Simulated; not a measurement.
Entries from a set of simulations; values are calculated unless marked as measured.

### hypothetical ScV2Pb2: which magnetic order is lowest

Symmetry: I4/mmm, No. 139, tetragonal system. Conventional cell: a = 3.733 Å, b = 3.733 Å, c = 13.879 Å, α = 90.00°, β = 90.00°, γ = 90.00°. Sc has 8 Pb at 3.03 Å nearest. Nearest to V lie 4 V at 2.64 Å and 4 Pb at 2.72 Å. Pb has 4 V at 2.72 Å and 1 Pb at 2.97 Å and 4 Sc at 3.03 Å nearest. Farther neighbours are not listed.

```
Sc V Pb
1.0
    -1.86658    1.86658    6.93966
     1.86658   -1.86658    6.93966
     1.86658    1.86658   -6.93966
Sc V Pb
1 2 2
Direct
  0.00000 0.00000 0.00000
  0.75000 0.25000 0.50000
  0.25000 0.75000 0.50000
  0.60706 0.60706 0.00000
  0.39294 0.39294 0.00000
```

```
method                    : LDA; plane-wave spin-polarised DFT, collinear, default PAW files, self-consistent single point (and 2 further levels or steps)
program                   : unnamed code
settings of one run       : cutoff 420 eV, 14×14×14 k-mesh, Fermi-Dirac occupations, smearing width 0.15 eV, search for lower states off, start orbitals atoms
cost                      : 4 runs, 15 min in all on 2 threads of Arm Neoverse V2, shared host (the runs of this entry)
notes                     : The structure was built from a prototype and need not be the compound’s stable phase. The program’s warnings: seeded moment not kept. Functional: LDA. The program’s own search for lower states was off in the run that this rests on. The compound is invented; its stability against other structures was not tested.
lowest state found        : non-magnetic
starts that kept a moment : 0 of 2
```

None of the 2 starts keeps a moment, so these runs find no magnetism at this level; orders in larger cells may still exist. The runs' energies spread over under 0.001 meV an atom. Over both relaxations the volume changed by +0.3 %.

[Logs and program files are shortened in this print: banners, set-up blocks, solver, clock and traceback lines can be left out without a mark of their own.]

[Logs are printed without paths, hosts, clocks, repeated set-up lines and the standing remarks that a program may print on its own settings, such as how far it seeks lower states.]

[Hosts, paths, dates, database ids (printed as entryN), source tags and the programs' standing remarks are cut or masked in the printed files.]

[Where a cell is said to come from a database of computed structures, the database is the Materials Project.]
